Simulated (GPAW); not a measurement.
The Cu K edge of atom 7 in CdCu2GeSe4 (I-42m), with 4 Se at 2.41 Å (tetrahedral, site symmetry -4), was computed in 2 ways: excited-electron core hole (neutral cell) and no core hole. Program and functional: GPAW, LDA, Gaussian full width 1.55 eV up to 4 eV, rising linearly to 3.5 eV at 25 eV; cells of 8 and 16 atoms (the run without a hole in the smaller).

Each run is counted from its own lowest empty level or Fermi level and scaled to a mean of 1 over its first 20 eV.

```tsv
E (eV)	run 1	run 2
-2.0	0.00	0.00
-1.0	0.00	0.01
0.0	0.03	0.09
1.0	0.11	0.31
2.0	0.27	0.56
3.0	0.40	0.75
4.0	0.56	1.10
5.0	0.82	1.35
6.0	1.13	1.43
7.0	1.34	1.16
8.0	1.22	1.02
9.0	1.12	0.96
10.0	1.04	1.01
11.0	1.06	1.29
12.0	1.34	1.46
13.0	1.57	1.27
14.0	1.49	1.04
15.0	1.29	0.96
16.0	1.17	0.96
17.0	1.15	0.96
18.0	1.15	0.93
19.0	1.13	0.89
20.0	1.08	0.88
21.0	1.04	0.89
22.0	1.02	0.88
23.0	1.02	0.89
24.0	1.03	0.91
25.0	1.05	0.94
26.0	1.07	0.97
27.0	1.10	0.99
28.0	1.12	0.99
29.0	1.14	0.96
30.0	1.13	0.94
31.0	1.11	0.95
32.0	1.10	0.97
```

Which run is which?

Run 1: no core hole (area from −2 to 6 eV 2.7, main maxima 7.0 eV (1.34), 13.2 eV (1.58) and 29.2 eV (1.14)). Run 2: excited-electron core hole (neutral cell) (area from −2 to 6 eV 4.9, main maxima 5.8 eV (1.45), 12.0 eV (1.46) and 27.4 eV (0.99)). With each curve scaled to its own mean, the area from −2 to 6 eV with the hole is 4.9 against 2.7, and the centre of weight from −1 to 20 eV moves by -1.2 eV: the hole pulls the absorber's empty states down.

Run times and hardware (GPAW, LDA, CdCu2GeSe4, cutoff 430 eV), all on 4 MPI ranks of Arm Neoverse V2, shared host:

| run | atoms | k-mesh | spectrum's k-mesh | empty bands | core hole | wall time |
| --- | --- | --- | --- | --- | --- | --- |
| SCF | 8 | 6×6×6 | – | – | – | 53 s |
| core-level spectrum | 8 | 8×8×8 | 6×6×6 | 111 | – | 3.7 min |
| core-level spectrum | 16 | 4×4×3 | 4×4×3 | 219 | XCH | 11 min |

[Banner, clock and machine lines of the logs are left out without a mark of their own.]

[Logs are printed without paths, hosts, clocks, repeated set-up lines and the standing remarks that a program may print on its own settings, such as how far it seeks lower states.]

[Hosts, paths, dates, database ids (printed as entryN), source tags and the programs' standing remarks are cut or masked in the printed files.]

[Lists of maxima count a maximum above −3 eV only where it reaches 4 % of the highest in the window and stands out from its surroundings by 2 % of it (1.5 % where it reaches 55 %); shoulders and weaker maxima are passed over, and of the rest the first, up to two pre-edge ones and the few strongest are named.]
